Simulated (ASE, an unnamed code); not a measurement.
## SnP3(010) slab with F (97 atoms): cheaper and dearer calculations compared

One fixed geometry of SnP3(010) slab with F (97 atoms) is solved on a ladder of settings. A setting counts as converged where the r.m.s. difference of forces stays under 1 % of the r.m.s. force.

Program: the unnamed code. Level of theory: Kohn-Sham DFT, PBE+D3(BJ), PAW (set soft_2), plane waves. Results are calculated unless marked as measured.

This is a report of a sequence of runs, with most program output left out.

**1. Starting point**

The cell holds 97 atoms: 24 Sn, 72 P and 1 F. Cell: a = 14.757 Å, b = 10.512 Å, c = 28.602 Å, α = 90.0°, β = 90.0°, γ = 90.0°. It derives from SnP3 (R-3m, COD entry). R-3m (COD entry) SnP3 (cell 7.378, 7.378, 10.51, 90, 90, 120), (010) slab of 2 repeat layers, 2 x 1 surface cells, 16 Å of vacuum; 1 F on top sites; displaced by a Gaussian of 0.03 Å. Regions: slab, 96 atoms (24 Sn and 72 P); F adsorbates, 1 atom (1 F). Vacuum lies along c.

Limits known from the start: The electron count is odd and the run has no spin polarisation, so levels at the top are partly filled by construction. The Brillouin zone is sampled at Γ only, in a cell whose shortest periodic width is 11 Å.

**2. Plane-wave single point**

The first run fixes the reference, at a cutoff of 420 eV.

input.yaml reads:

```yaml
crystal:
  lattice:
    - [14.757, 0.0, 0.0]
    - [0.0, 10.5125, 0.0]
    - [0.0, 0.0, 28.60232]
  atoms:
    - { symbol: Sn, position: [0.49989, 0.07668, 0.42829] }
    - { symbol: Sn, position: [0.2447, 0.92565, 0.35372] }
    - { symbol: Sn, position: [0.49412, 0.74334, 0.28131] }
    - { symbol: Sn, position: [0.49492, 0.59203, 0.42719] }
    - { symbol: Sn, position: [0.24323, 0.41004, 0.35306] }
    - { symbol: Sn, position: [0.49865, 0.2571, 0.27822] }
    - { symbol: P, position: [0.13186, 0.71781, 0.38793] }
    - { symbol: P, position: [0.2468, 0.72044, 0.2867] }
    - { symbol: P, position: [0.36056, 0.71964, 0.38881] }
    - { symbol: P, position: [0.11259, 0.28734, 0.39406] }
    - { symbol: P, position: [0.38294, 0.27951, 0.39421] }
    - { symbol: P, position: [0.49777, 0.28807, 0.49805] }
    - { symbol: P, position: [0.38176, 0.38015, 0.46229] }
    - { symbol: P, position: [0.49651, 0.38604, 0.36177] }
    - { symbol: P, position: [0.10839, 0.38112, 0.46185] }
    - { symbol: P, position: [0.3581, 0.94732, 0.46857] }
    - { symbol: P, position: [0.13003, 0.95487, 0.46931] }
    - { symbol: P, position: [0.49652, 0.95104, 0.34577] }
    - { symbol: P, position: [0.38, 0.05376, 0.31401] }
    - { symbol: P, position: [0.24586, 0.05118, 0.43383] }
    - { symbol: P, position: [0.11036, 0.05224, 0.31453] }
    - { symbol: P, position: [0.36695, 0.61688, 0.31916] }
    - { symbol: P, position: [0.13106, 0.61318, 0.31931] }
    - { symbol: P, position: [0.24989, 0.61161, 0.42186] }
    - { symbol: Sn, position: [0.24596, 0.08006, 0.6511] }
    - { symbol: Sn, position: [0.49728, 0.92771, 0.57826] }
    - { symbol: Sn, position: [0.24684, 0.74477, 0.50149] }
    - { symbol: Sn, position: [0.24313, 0.59409, 0.65132] }
    - { symbol: Sn, position: [0.49413, 0.41304, 0.57828] }
    - { symbol: Sn, position: [0.2472, 0.2578, 0.50239] }
    - { symbol: P, position: [0.38656, 0.71355, 0.61221] }
    - { symbol: P, position: [0.49646, 0.71802, 0.51028] }
    - { symbol: P, position: [0.11289, 0.71882, 0.61281] }
    - { symbol: P, position: [0.36094, 0.28538, 0.61861] }
    - { symbol: P, position: [0.13255, 0.27885, 0.62022] }
    - { symbol: P, position: [0.24543, 0.28334, 0.72036] }
    - { symbol: P, position: [0.13043, 0.37905, 0.68474] }
    - { symbol: P, position: [0.24747, 0.38257, 0.58222] }
    - { symbol: P, position: [0.35874, 0.38337, 0.68656] }
    - { symbol: P, position: [0.1118, 0.95251, 0.69321] }
    - { symbol: P, position: [0.38167, 0.94814, 0.69367] }
    - { symbol: P, position: [0.24228, 0.95635, 0.57115] }
    - { symbol: P, position: [0.12553, 0.0537, 0.53683] }
    - { symbol: P, position: [0.49642, 0.04576, 0.65809] }
    - { symbol: P, position: [0.35867, 0.04999, 0.53817] }
    - { symbol: P, position: [0.11185, 0.61661, 0.54311] }
    - { symbol: P, position: [0.38525, 0.61966, 0.54255] }
    - { symbol: P, position: [0.49502, 0.62101, 0.6448] }
    - { symbol: Sn, position: [0.99653, 0.07662, 0.42892] }
    - { symbol: Sn, position: [0.74754, 0.92466, 0.35608] }
    - { symbol: Sn, position: [0.00103, 0.74035, 0.27918] }
    - { symbol: Sn, position: [0.99589, 0.58781, 0.42866] }
    - { symbol: Sn, position: [0.74905, 0.4123, 0.35391] }
    - { symbol: Sn, position: [0.99505, 0.2557, 0.2783] }
    - { symbol: P, position: [0.6321, 0.7191, 0.38745] }
    - { symbol: P, position: [0.74676, 0.71426, 0.28602] }
    - { symbol: P, position: [0.85858, 0.72139, 0.38843] }
    - { symbol: P, position: [0.61132, 0.27692, 0.39315] }
    - { symbol: P, position: [0.88459, 0.28265, 0.39433] }
    - { symbol: P, position: [0.99648, 0.27709, 0.49625] }
    - { symbol: P, position: [0.88363, 0.38491, 0.4631] }
    - { symbol: P, position: [0.99727, 0.38141, 0.35981] }
    - { symbol: P, position: [0.61041, 0.38421, 0.46297] }
    - { symbol: P, position: [0.85898, 0.95057, 0.46734] }
    - { symbol: P, position: [0.63298, 0.94939, 0.4687] }
    - { symbol: P, position: [0.99681, 0.94793, 0.3458] }
    - { symbol: P, position: [0.87833, 0.05439, 0.31266] }
    - { symbol: P, position: [0.74615, 0.05244, 0.43546] }
    - { symbol: P, position: [0.60936, 0.05345, 0.31285] }
    - { symbol: P, position: [0.86044, 0.6117, 0.32038] }
    - { symbol: P, position: [0.62937, 0.6165, 0.32118] }
    - { symbol: P, position: [0.74186, 0.61598, 0.42356] }
    - { symbol: Sn, position: [0.74433, 0.07135, 0.65205] }
    - { symbol: Sn, position: [0.99518, 0.91855, 0.57742] }
    - { symbol: Sn, position: [0.74602, 0.73612, 0.5027] }
    - { symbol: Sn, position: [0.74577, 0.59311, 0.65343] }
    - { symbol: Sn, position: [0.99359, 0.41037, 0.57809] }
    - { symbol: Sn, position: [0.74743, 0.25506, 0.50347] }
    [... 13 atom lines left out ...]
    - { symbol: P, position: [0.99548, 0.05144, 0.65812] }
    - { symbol: P, position: [0.86139, 0.0493, 0.53788] }
    - { symbol: P, position: [0.61082, 0.6195, 0.54459] }
    - { symbol: P, position: [0.88386, 0.61319, 0.54399] }
    - { symbol: P, position: [0.99735, 0.6078, 0.6451] }
    - { symbol: F, position: [0.11275, 0.71904, 0.67026] }
kpoints:
  mp_grid: { grid: [1, 1, 1] }
hamiltonian:
  xc: pbe
  dispersion: d3bj
scf:
  occupations: { method: gaussian, width: 0.05 }
output:
  forces: true
  populations: true
  dos:
    method: { smearing: { sigma: 0.1 } }
    de: 0.1
    projected: { site_lists: { F: [F], P: [P], Sn: [Sn], F_adsorbates: [96] } }
  eigenvalues: true
  write_density: true
  write_potential: true
  volumetric_format: npy
```

Command:

```
> dft run input.yaml --threads 8 --pin off --max-ram 15872MiB --backend cpu --events-out ev --progress --plain --runs-dir out
```

It took 31 s on 8 threads of Intel Xeon Platinum 8488C (Sapphire Rapids), shared host; peak memory 5.6 GiB; 3.9 min of CPU time.

The program notes that the exchange-correlation potential is rough where the density is thin.

The run gave:

| Property | Result |
| --- | --- |
| free energy | -199812.6914 eV |
| free energy per atom | -2059.9247 eV/atom |
| SCF cycles | 12 |
| r.m.s. force component | 0.6172 eV/Å |
| longest force | 5.674 eV/Å |
| Fermi energy | 1.279 eV |
| levels partly filled by over 2 per cent | 3 |
| spilling of the projection | 0.008314 |

The r.m.s. force component of 0.62 eV/Å sets the scale for the differences below.

**3. Cutoff 300 eV**

The basis is cut, and this run measures the price in accuracy. It goes from 420 to 300 eV.

input.yaml, the sections that differ from step 2:

```yaml
output:
  forces: true
  populations: true
  dos:
    method: { smearing: { sigma: 0.15 } }
    de: 0.1
    projected: { site_lists: { F: [F], P: [P], Sn: [Sn], F_adsorbates: [96] } }
  eigenvalues: true
basis:
  ecutwfc: "300 eV"
# crystal, kpoints, hamiltonian, scf: as in step 2
```

Wall time 16 s (8 threads); peak memory 3.6 GiB.

The program notes that the cutoff lies under the one recommended for these potentials.

Forces differ from the reference by 5.9 meV/Å r.m.s., 0.96 % of their size, within a tolerance of 1 %; the energy by +46 meV/atom. The setting is coarser than the default on purpose.

**4. Spin polarised**

Spin is switched on, but no starting moments are typed.

input.yaml, the sections that differ from step 3:

```yaml
output:
  forces: true
  populations: intrinsic
  dos:
    method: { smearing: { sigma: 0.08 } }
    de: 0.1
    projected: { site_lists: { F: [F], P: [P], Sn: [Sn], F_adsorbates: [96] } }
  eigenvalues: true
magnetization:
  spin_polarized: true
# crystal, kpoints, hamiltonian, scf: as in step 3
# basis: removed
```

It took 9 min on 8 threads; peak memory 11 GiB.

The program notes that spin was on with no starting moments and the stability of the SCF solution was not settled.

Forces differ from the reference by 30 meV/Å r.m.s., 4.9 % of their size; the energy by -0.73 meV/atom.

Numbers from this run:

| Property | Result |
| --- | --- |
| free energy | -199812.7622 eV |
| free energy per atom | -2059.9254 eV/atom |
| SCF cycles | 50 |
| r.m.s. force component | 0.6078 eV/Å |
| longest force | 5.613 eV/Å |
| Fermi energy | 1.283 eV |
| levels partly filled by over 2 per cent | 3 |
| total moment | 1.145 μB |
| absolute moment | 3.145 μB |

Length of the force by element:

```csv
element,coordination,atoms,mean length of the force (eV/Å),spread,least,most
F,all,1,5.61,0,5.61,5.61
P,all,72,0.767,0.499,0.170,3.18
Sn,all,24,0.686,0.431,0.148,1.84
```

Intrinsic-atomic-orbital charges by element:

```csv
element,coordination,atoms,mean charge (e),spread,least,most
F,all,1,-0.507,0,-0.507,-0.507
P,all,72,-0.0887,0.0801,-0.311,0.279
Sn,all,24,0.287,0.0359,0.225,0.365
```

By region:

```csv
region,atoms,mean length of the force (eV/Å),net charge (e)
slab,96,0.747,0.51
F adsorbates,1,5.61,-0.51
```

Magnetic moments by element:

```csv
element,coordination,atoms,mean moment (μB),spread,least,most
F,all,1,0.0241,0,0.0241,0.0241
P,all,72,0.006,0.0401,-0.0711,0.236
Sn,all,24,0,0.0037,-0.0062,0.0092
```

Density of states as counts of states in windows of 0.5 eV (from the Fermi level), total and the larger projections:

```csv
from (eV),to (eV),total up,total down,P p,Sn p,P s,Sn s
-10,-9.5,7.9,8.0,4.2,0.8,8.3,2.2
-9.5,-9,8.7,9.3,4.9,0.9,10.2,1.6
-9,-8.5,6.7,6.6,3.9,0.5,6.5,2.0
-8.5,-8,7.9,7.9,4.3,0.9,6.6,3.4
-8,-7.5,4.6,4.3,2.7,0.4,2.5,2.4
-7.5,-7,5.6,5.9,4.2,0.8,2.8,3.0
-7,-6.5,8.1,8.0,5.4,0.9,3.4,6.1
-6.5,-6,4.3,4.4,2.8,0.6,2.3,2.5
-6,-5.5,3.6,3.5,3.6,0.9,1.6,0.8
-5.5,-5,10.6,10.7,14.5,3.0,2.5,1.0
-5,-4.5,12.8,12.6,18.9,2.6,1.8,1.6
-4.5,-4,13.5,13.7,20.4,3.3,1.6,1.3
-4,-3.5,10.9,10.7,15.8,3.2,1.4,0.9
-3.5,-3,12.6,12.4,18.3,3.3,1.9,1.0
-3,-2.5,12.1,12.1,18.0,2.8,1.9,0.9
-2.5,-2,13.5,13.6,20.0,3.6,2.2,0.7
-2,-1.5,15.0,15.0,21.7,5.1,1.9,0.7
-1.5,-1,13.1,12.9,18.2,4.3,1.8,0.9
-1,-0.5,10.7,10.9,15.1,3.3,1.3,1.1
-0.5,0,9.4,8.5,12.4,2.6,0.9,1.3
0,0.5,9.5,10.5,11.8,4.2,1.4,1.7
0.5,1,6.2,5.8,4.8,4.4,1.4,0.7
1,1.5,6.9,7.4,5.9,4.9,1.8,0.5
1.5,2,10.6,10.5,10.0,5.1,2.4,0.9
2,2.5,14.8,14.8,15.2,6.0,2.4,1.4
2.5,3,16.9,17.0,17.3,7.6,2.8,0.8
```

The curve was stored every 0.10 eV, coarse against its broadening of 0.08 eV, so these counts are rough.

Between -26 and -10 eV lie 318 more states.

The levels nearest the highest filled one (over half full), pooled over k-points and spins:

```csv
level less the highest filled one (eV),occupation
-0.167,1
-0.152,1
-0.09,1
-0.0663,0.998
-0.039,0.982
0,0.842
0.0838,0.086
0.0852,0.08
0.124,0.006
0.126,0.005
0.169,0
0.181,0
```

**5. Functional BLYP+D3(BJ)**

BLYP pairs Becke exchange with LYP correlation, a common choice for molecules and liquids; it tends to underbind solids. Besides, the parameters of the dispersion term change with the functional.

This step: Kohn-Sham DFT, BLYP+D3(BJ), PAW (set soft_2), plane waves (unnamed code).

input.yaml, the sections that differ from step 4:

```yaml
hamiltonian:
  xc: blyp
  dispersion: d3bj
output:
  forces: true
  populations: true
  dos:
    method: { smearing: { sigma: 0.1 } }
    de: 0.1
    projected: { site_lists: { F: [F], P: [P], Sn: [Sn], F_adsorbates: [96] } }
  eigenvalues: true
# crystal, kpoints, scf: as in step 4
# magnetization: removed
```

Elapsed: 28 s, on 8 threads; peak memory 5.5 GiB; 3.4 min of CPU time.

The program notes that the dispersion model switches parameters near this geometry.

Forces differ from the reference by 102 meV/Å r.m.s., 17 % of their size. The program warns that the dispersion model switches parameters near this geometry, so part of the change in forces and pressure may be an artefact.

**6. Functional RPBE+D3(BJ)**

This functional strengthens the gradient correction of exchange, which tends to weaken binding against PBE. Besides, the parameters of the dispersion term change with the functional.

This step: Kohn-Sham DFT, RPBE+D3(BJ), PAW (set soft_2), plane waves (unnamed code).

Edit input.yaml of step 5 so:

```diff
@@ -10,3 +10,3 @@
 hamiltonian:
-  xc: blyp
+  xc: rpbe
   dispersion: d3bj
@@ -16,3 +16,3 @@
   forces: true
-  populations: true
+  populations: intrinsic
   dos:
```

Elapsed: 26 s, on 8 threads; peak memory 5.5 GiB.

Forces differ from the reference by 266 meV/Å r.m.s., 43 % of their size. The program warns that the dispersion model switches parameters near this geometry, so part of the change in forces and pressure may be an artefact.

**7. Another setting: magnetization.spin_polarized = true and starting moments = "other"**

Changed here: magnetization.spin_polarized = true and starting moments = "other".

This step: Kohn-Sham DFT, PBE+D3(BJ), PAW (set soft_2), plane waves (unnamed code).

input.yaml reads:

```yaml
crystal:
  lattice:
    - [14.757, 0.0, 0.0]
    - [0.0, 10.5125, 0.0]
    - [0.0, 0.0, 28.60232]
  atoms:
    - { symbol: Sn, position: [0.49989, 0.07668, 0.42829], spin: 0.2 }
    - { symbol: Sn, position: [0.2447, 0.92565, 0.35372], spin: 0.2 }
    - { symbol: Sn, position: [0.49412, 0.74334, 0.28131], spin: 0.2 }
    - { symbol: Sn, position: [0.49492, 0.59203, 0.42719], spin: 0.2 }
    [... 87 atom lines left out ...]
    - { symbol: P, position: [0.99548, 0.05144, 0.65812], spin: 0.2 }
    - { symbol: P, position: [0.86139, 0.0493, 0.53788], spin: 0.2 }
    - { symbol: P, position: [0.61082, 0.6195, 0.54459], spin: 0.2 }
    - { symbol: P, position: [0.88386, 0.61319, 0.54399], spin: 0.2 }
    - { symbol: P, position: [0.99735, 0.6078, 0.6451], spin: 0.2 }
    - { symbol: F, position: [0.11275, 0.71904, 0.67026], spin: 0.2 }
kpoints:
  mp_grid: { grid: [1, 1, 1] }
hamiltonian:
  xc: pbe
  dispersion: d3bj
scf:
  occupations: { method: gaussian, width: 0.05 }
output:
  forces: true
  populations: true
  dos:
    method: { smearing: { sigma: 0.08 } }
    de: 0.1
    projected: { site_lists: { F: [F], P: [P], Sn: [Sn], F_adsorbates: [96] } }
  eigenvalues: true
magnetization:
  spin_polarized: true
```

Wall time 2.2 min (8 threads); peak memory 9.7 GiB; 16 min of CPU time.

The program notes that starting moments were not kept.

Forces differ from the reference by 30 meV/Å r.m.s., 4.9 % of their size; the energy by -0.73 meV/atom. It took 2.2 min and 41 cycles; the reference's time can't be set against it, since the two runs asked for unlike analyses.

**8. Cost against change**

Differences are against the plane-wave reference (Kohn-Sham DFT, PBE+D3(BJ), PAW (set soft_2), plane waves), whose r.m.s. force component is 0.617 eV/Å. Energies are set beside the reference only for runs with its functional, potentials and electron count. Times are for 8 threads of Intel Xeon Platinum 8488C (Sapphire Rapids), shared host. The reference's time includes grids, which some other runs skip.

```csv
run,"Δ force, r.m.s. (meV/Å)",share of r.m.s. force (%),Δ energy (meV/atom),cycles,time,host memory (GiB)
reference,-,-,-,12,31 s,5.6
cutoff 300 eV,5.93,0.961,46.0,11,16 s,3.6
spin polarised,30.0,4.87,-0.730,50,9 min,11
functional BLYP+D3(BJ) ‡,102,16.5,-,12,28 s,5.5
functional RPBE+D3(BJ) ‡,266,43.0,-,12,26 s,5.5
magnetization.spin_polarized = true and starting moments = "other",30.0,4.87,-0.730,41,2.2 min,9.7
```

‡ The program warns that the dispersion model switches parameters near this geometry, so part of these differences may be an artefact.

[end of part 1 of 2]

[Logs are printed without paths, hosts, clocks, repeated set-up lines and the standing remarks that a program may print on its own settings, such as how far it seeks lower states.]

[Hosts, paths, dates, database ids (printed as entryN), source tags and the programs' standing remarks are cut or masked in the printed files.]
